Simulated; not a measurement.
**InF3 (R-3c):F_i (6-fold void), thermodynamic levels from a 64-atom cell**

Wanted: the transition levels of a self-interstitial in InF3 (R-3c), from a cell of 64 host atoms with 1 F put in.

Program: an electronic-structure code. Level of theory: place-levels on PBEsol runs: charge-transition levels and formation energies with image-charge correction and potential alignment at the atomic sites. Results are calculated unless marked as measured.

### Step 1. The structure

The cell holds 65 atoms: 16 In and 49 F. Its edges and angles: a = 11.500 Å, b = 11.500 Å, c = 11.500 Å, α = 55.9°, β = 55.9°, γ = 55.9°. It derives from InF3 (space group R-3c). Nearest the centre at fractional (0.087, 0.087, 0.087): F65 at 0.00 Å, F38 at 2.15 Å, F13 at 2.15 Å, F23 at 2.15 Å, F24 at 2.31 Å, F35 at 2.31 Å, F12 at 2.31 Å, In1 at 2.53 Å.

Screening for the image-charge correction: ε∞ = (2.34, 2.34, 2.39), ε0 = (6.02, 6.02, 6.89), from a response run on this crystal (DFPT, PBEsol) at that run's own cell.

The cell's shortest repeat is 10.8 Å.

### Step 2. What was run first

Levels follow from differences of total energies between charge states, each relaxed by itself.

Each atom starts 0.05 Å or so off its site in a random direction: a symmetric start keeps its symmetry, and would miss off-centre moves and Jahn–Teller distortions. Forces are taken at one point at (¼, ¼, ¼). The cell holds 1 electron more than the neutral one, with a uniform background that keeps it neutral on the whole.

The sampling was tested on the host first: at the k-points planned (1x1x1 shifted 0.25 0.25 0.25) its energy lies 0.001 eV an atom from the dense-mesh value, under the bound of 0.02 eV set for this test; that bounds the host's error, not the defect's.

One state's input; the others differ in charge, spin, start and seed, and in occupations where the table says so.

The input, qm1.relax/input.yaml:

```yaml
crystal:
  lattice:
    - [5.39353936, 3.1139614, 9.66800456]
    - [-5.39353936, 3.1139614, 9.66800456]
    - [0.0, -6.2279228, 9.66800456]
  atoms:
    - { symbol: In, position: [0.0, 0.0, 0.0] }
    - { symbol: In, position: [0.25, 0.25, 0.25] }
[... 2 atom lines left out ...]
    - { symbol: F, position: [0.18667034, 0.06332966, 0.375] }
    - { symbol: F, position: [0.375, 0.18667034, 0.06332966] }
    - { symbol: F, position: [0.06332966, 0.375, 0.18667034] }
[... 1 atom line left out ...]
    - { symbol: In, position: [0.0, 0.0, 0.5] }
    - { symbol: In, position: [0.25, 0.25, 0.75] }
    - { symbol: F, position: [0.43667034, 0.125, 0.81332966] }
    - { symbol: F, position: [0.125, 0.31332966, 0.93667034] }
    - { symbol: F, position: [0.18667034, 0.06332966, 0.875] }
[... 3 atom lines left out ...]
    - { symbol: In, position: [0.0, 0.5, 0.0] }
    - { symbol: In, position: [0.25, 0.75, 0.25] }
[... 1 atom line left out ...]
    - { symbol: F, position: [0.125, 0.81332966, 0.43667034] }
[... 2 atom lines left out ...]
    - { symbol: F, position: [0.06332966, 0.875, 0.18667034] }
    - { symbol: F, position: [0.31332966, 0.93667034, 0.125] }
[... 8 atom lines left out ...]
    - { symbol: In, position: [0.5, 0.0, 0.0] }
    - { symbol: In, position: [0.75, 0.25, 0.25] }
    - { symbol: F, position: [0.93667034, 0.125, 0.31332966] }
[... 2 atom lines left out ...]
    - { symbol: F, position: [0.875, 0.18667034, 0.06332966] }
[... 1 atom line left out ...]
    - { symbol: F, position: [0.81332966, 0.43667034, 0.125] }
[... 24 atom lines left out ...]
    - { symbol: F, position: [0.087261, 0.087261, 0.087261] }
  host:
    repeats: [2, 2, 2]
    atoms:
      - { symbol: In, position: [0.0, 0.0, 0.0] }
      - { symbol: In, position: [0.5, 0.5, 0.5] }
      # ... 6 more atoms of the perfect host
total_charge: -1
basis:
  ecutwfc: 420
  xc_grid: 2
hamiltonian:
  xc: pbesol
kpoints:
  mp_grid: { grid: [1, 1, 1], shift: [0.25, 0.25, 0.25] }
scf:
  occupations: { method: fixed }
  max_iter: 60
output:
  forces: true
  charged_corrections:
    epsilon: [2.34, 2.34, 2.39]
    static_epsilon: [6.02, 6.02, 6.89]
    defect_position: [0.087261, 0.087261, 0.087261]
relax:
  f_tol: 0.02
  max_steps: 80
  random_displacement: { amplitude: 0.05, seed: 852 }
checkpoint:
  write: "../qm1.relax.run"
  compress: false
  write_wavefunctions: true
  write_every: 100000
```

Command:

```console
$ dft run input.yaml --threads 4 --pin off --max-ram 7536MiB --backend cpu --events-out ev --progress --plain --runs-dir out
```

Defect states can disperse in a cell of this size, so the energy is taken again at a 2×2×2 shifted mesh, on the relaxed structure.

The run of this state that the levels use, under PBEsol:

The input, qm1.point/input.yaml:

```yaml
crystal:
  checkpoint: "../qm1.relax.run"
  host: checkpoint
total_charge: -1
basis:
  ecutwfc: 420
  xc_grid: 2
hamiltonian:
  xc: pbesol
kpoints:
  mp_grid: { grid: [2, 2, 2], shift: [0.5, 0.5, 0.5] }
scf:
  occupations: { method: fermi_dirac, width: 0.01 }
  max_iter: 60
output:
  forces: true
  eigenvalues: true
  charged_corrections:
    epsilon: [2.34, 2.34, 2.39]
    static_epsilon: [6.02, 6.02, 6.89]
    defect_position: [0.087261, 0.087261, 0.087261]
  eigenstates: { localisation: true }
  populations: true
  band_densities: [{ bands: [v1, v1] }, { bands: [c1, c1] }]
  write_density: true
  write_potential: true
  volumetric_format: npy
checkpoint:
  read: "../qm1.relax.run"
  write: "../qm1.point.run"
  compress: false
  write_wavefunctions: false
  write_every: 100000
```

Relaxations under PBEsol at one point at (¼, ¼, ¼); times on 4 threads of Arm Neoverse V1, shared host:

```
charge  moment (μB)  occupations        outcome  steps  largest displacement against the far atoms (Å)     time
    −1            0        fixed      converged     15                                            1.21  4.5 min
     0            1        fixed      converged     18                                            1.22   12 min
    +1            0        fixed  not converged      -                                               -     64 s
    +1            0  fermi-dirac  not converged      -                                               -     77 s
```

Single points under PBEsol at a 2×2×2 shifted mesh; times on 4 threads of Arm Neoverse V1, shared host:

```
charge  moment (μB)  occupations    outcome     time
    −1            0  fermi-dirac  converged    2 min
     0            1  fermi-dirac  converged  4.5 min
```

Distances (Å) from F65 to the nearest atoms after relaxation with PBEsol:

```
charge  moment (μB)       1.       2.       3.      4.      5.      6.
    −1            0  In 2.13  In 2.15   F 2.43  F 2.48  F 2.48  F 2.77
     0            1   F 1.96  In 2.20  In 2.21  F 2.47  F 2.61  F 2.66
```

### Step 3. Placing the levels, PBEsol

A charged cell interacts with its images and the background, and its potential has another zero than the host's. place-levels removes the first by a point-charge model, screened by the static dielectric constant since the ions have relaxed around the charge, and the second by comparing potentials at atoms far from the defect.

The host is a run of the defect-free crystal in the same cutoffs, grids and k-points, so that basis and sampling errors cancel in part in the differences. The host is run in a cell of 8 atoms on a matching mesh. Its band edges are searched through the zone by a band path, so the gap is smaller than, or equal to, that on the mesh. Chemical potentials are energies per atom of F (F2 molecule), run with the same functional and cutoff.

The input, levels.point.yaml:

```yaml
host:
  run: host.point.run
states: [qm1.point.run, q0_M1.point.run]
geometry_from:
  qm1.point.run: qm1.relax.run
  q0_M1.point.run: q0_M1.relax.run
  host.point.run: host.relax.run
chemical_potentials:
  F:
    energy: -797.642924
    dataset: <sha256 of the dataset>
epsilon: [2.34, 2.34, 2.39]
static_epsilon: [6.02, 6.02, 6.89]
vertical:
  - { from: qm1.point.run, to: qm1.point_neutral.run }
```

Command:

```console
$ dft place-levels levels.point.yaml -- --threads 4 --pin off --max-ram 7536MiB
```

Numbers of over 12 decimals in the logs are rounded to 6 here.

The log of the run:

```text
[... repeated set-up lines and file paths are left out, and long positions are rounded to six places ...]
(0/-1) 1.283 eV above the valence edge, 2.890 eV under the conduction edge
formation energy of charge 0: +0.995 eV with the Fermi level at the valence edge
formation energy of charge -1: +2.278 eV with the Fermi level at the valence edge
vertical -1 to 0: no energy, since no alignment is typed
  the change from vertical[0].from (qm1.point.run) to vertical[0].to (qm1.point_neutral.run): by its potential at epsilon [2.34, 2.34, 2.39] it stands at 0.130 0.139 0.933, with an rms radius of about 3.9 Å (2.3 2.2 2.1 Å across the planes of the cell's [...]
  edges by pbesol, gap 4.173 eV; the host is sampled to repeats of 21.57 Å
  the defect's cells are sampled to repeats of 21.57 Å, like sampling
  charge 0: +0.000 eV for its dipole among its images, +0.000 omitted
  charge -1: -127647.6791 eV with its correction of +0.153 eV, at epsilon [6.02, 6.02, 6.89], aligned at sites: +0.1798 eV, mean over 20 atomic sites at or beyond 5.39 Å from the defect at [0.0873, 0.0873, 0.0873], with +0.002889 for the charge's moments and [...]
  of states[1] (q0_M1.point.run): its displacements don't fall off away from the defect: farther atoms stand 0.028 Å off the host's places. [...]
  of states[0] (qm1.point.run): it parts from the run at its places by a charge that spreads by about 2.3 Å along one vector (1.5 Å or more is wide), by its potential at epsilon [2.34, 2.34, 2.39], taken for that of held ions (one typed too small widens it), [...]
  of vertical[0].from (qm1.point.run): its displacements don't fall off away from the defect: farther atoms stand 0.1 Å off the host's places. [...]
  vertical[0].to (qm1.point_neutral.run): levels filled in part (TS 0.013 eV): its energy is of no whole electron's
  of vertical[0].to (qm1.point_neutral.run): its displacements don't fall off away from the defect: farther atoms stand 0.1 Å off the host's places. [...]
```

The job ended after 0.23 s (4 threads of Arm Neoverse V1, shared host).

Levels between the charges placed, in eV above the valence top:

```
        gap (eV)  (0/−1)
PBEsol      4.17    1.28
```

Corrections by state:

```
charge  moment (μB)  image terms and alignment (eV)  band filling (eV)                               ε used  over the lowest of its charge, as the program ranks them, band filling apart (eV)
     0          1.0                           0.000                  -                                    -                                                                              0.000
    −1          0.0                           0.153                  -  principal values (6.02, 6.02, 6.89)                                                                              0.000
```

The charged structures listed were also run neutral, and place-levels reads from each pair, by the potential or the spins, how wide the charge is by which they differ; that can be the carrier of either run.

```
charge  rms radius (Å)  spread where it is widest against the cell (Å)  wide from (Å)  reading
    −1             3.9                                            2.29           1.54     wide
```

The neutral runs of these pairs need not share the spin of the lowest neutral state, and very wide values only mean spread over the cell.

From the program's caveats on the states, each cut to its opening words:

- charge 0 (1 μB): its displacements don't fall off away from the defect: farther atoms stand 0.028 Å off the host's places
- charge −1: it parts from the run at its places by a charge that spreads by about 2.3 Å along one vector (1.5 Å or more is wide), by its potential at epsilon [2.34, 2.34, [...]
- charge −1: the far atoms show a dipole or second moment of the defect's charge, for which the correction takes or leaves out 0.118 eV: further moments aren't read, and [...]
- charge −1: its displacements don't fall off away from the defect: farther atoms stand 0.1 Å off the host's places

The host's formation energy from the elements is -2.497 eV per atom; it sets how far the chemical potentials can move.

Limit set by the element alone; other compounds of these elements are not counted. Chemical potentials from the elements' reference states: F 0.00 eV, In -9.99 eV. Formation energy by charge state (F-rich; gap 4.17 eV):

```
charge  at valence top (eV)  at conduction bottom (eV)  correction included (eV)
     0                 0.99                       0.99                      0.00
    −1                 2.28                      -1.90                      0.15
```

Fermi level (eV), lowest formation energy (eV) and a bar from the least value:
```
     0.00       0.99 ##############################
     0.38       0.99 ##############################
     0.76       0.99 ##############################
     1.14       0.99 ##############################
     1.52       0.76 ############################
     1.90       0.38 ########################
     2.28       0.00 ####################
     2.66      -0.38 ################
     3.04      -0.76 ############
     3.42      -1.14 ########
     3.79      -1.52 ####
     4.17      -1.90
```

Limit set by the element alone; other compounds of these elements are not counted. Chemical potentials from the elements' reference states: In 0.00 eV, F -3.33 eV. Formation energy by charge state (In-rich; gap 4.17 eV):

```
charge  at valence top (eV)  at conduction bottom (eV)  correction included (eV)
     0                 4.32                       4.32                      0.00
    −1                 5.61                       1.43                      0.15
```

Fermi level (eV), lowest formation energy (eV) and a bar from the least value:
```
     0.00       4.32 ##############################
     0.38       4.32 ##############################
     0.76       4.32 ##############################
     1.14       4.32 ##############################
     1.52       4.09 ############################
     1.90       3.71 ########################
     2.28       3.33 ####################
     2.66       2.95 ################
     3.04       2.57 ############
     3.42       2.19 ########
     3.79       1.81 ####
     4.17       1.43
```

### Step 4. The same at the relaxations' own k-points

The relaxations' own energies give the levels at their sampling, for comparison.

The input, levels.relax_mesh.yaml:

```yaml
host:
  run: host.relax.run
states: [qm1.relax.run, q0_M1.relax.run]
chemical_potentials:
  F:
    energy: -797.642924
    dataset: <sha256 of the dataset>
```

Command:

```console
$ dft place-levels levels.relax_mesh.yaml -- --threads 4 --pin off --max-ram 7536MiB
```

The log of the run:

```text
(0/-1) 1.282 eV above the valence edge, 2.890 eV under the conduction edge
formation energy of charge 0: +0.994 eV with the Fermi level at the valence edge
formation energy of charge -1: +2.277 eV with the Fermi level at the valence edge
  edges by pbesol, gap 4.172 eV; the host is sampled to repeats of 10.79 Å
[... the lines on each state left out ...]
```

Elapsed: 0.09 s, on 4 threads.

Levels between neighbouring charges, in eV above the valence top:

```
                        gap (eV)  (0/−1)
one point at (¼, ¼, ¼)      4.17    1.28
  a 2×2×2 shifted mesh      4.17    1.28
```

Going from one point at (¼, ¼, ¼) to a 2×2×2 shifted mesh moves the levels that carry no band-filling term by up to 0.00 eV and formation energies against the elements by up to 0.00 eV.

### Step 5. Summary of results

| Item | Value |
| --- | --- |
| gap of the host | 4.17 eV (PBEsol) |
| level (0/minus 1) | 1.28 eV above the valence top |
| lowest of the charges placed, just above the valence top (0.02 eV) | 0 |
| lowest of the charges placed, just below the conduction bottom (0.02 eV) | −1 |
| lowest formation energy at mid-gap of the charges run, F-rich | 0.19 eV |
| lowest formation energy at mid-gap of the charges run, In-rich | 3.52 eV |

**Reading.** Of the charges placed (−1 and 0), the lowest changes at 1.28 eV (0/−1) above the valence top, in a gap of 4.17 eV. Charges above 0 and below −1 were not placed, so these runs say nothing of levels that involve them. States placed: 0 at 1 μB; −1 at 0 μB. Other spin states or structures, where not listed, weren't placed. At charge −1 and 0 the atom put in ends up to 1.2 Å from its starting place, so the name tells the start alone and the levels can join different sites. Going from one point at (¼, ¼, ¼) to a 2×2×2 shifted mesh moves the levels that carry no band-filling term by up to 0.00 eV and formation energies against the elements by up to 0.00 eV. Charge +1 was tried but is not among the states placed, since no run of it finished at this stage. Keep in mind: PBEsol makes the gap too small and tends to spread out bound carriers; where a gas molecule sets a chemical potential or the host's formation energy, its binding is uncorrected; spin–orbit coupling, which can matter with heavy atoms, is left out.

[Logs are printed without paths, hosts, clocks, repeated set-up lines and the standing remarks that a program may print on its own settings, such as how far it seeks lower states.]

[Hosts, paths, dates, database ids (printed as entryN), source tags and the programs' standing remarks are cut or masked in the printed files.]

[Where a table of states has a column of steps, it counts the stored structures, which are thinned; the runs took as many ionic steps or more.]

[A defect's name tells the site on which it was built; relaxed atoms can leave that site.]

[For some hosts the program warned that the k-mesh of the response run may be too coarse for force constants and the static dielectric constant; such warnings are not shown here.]
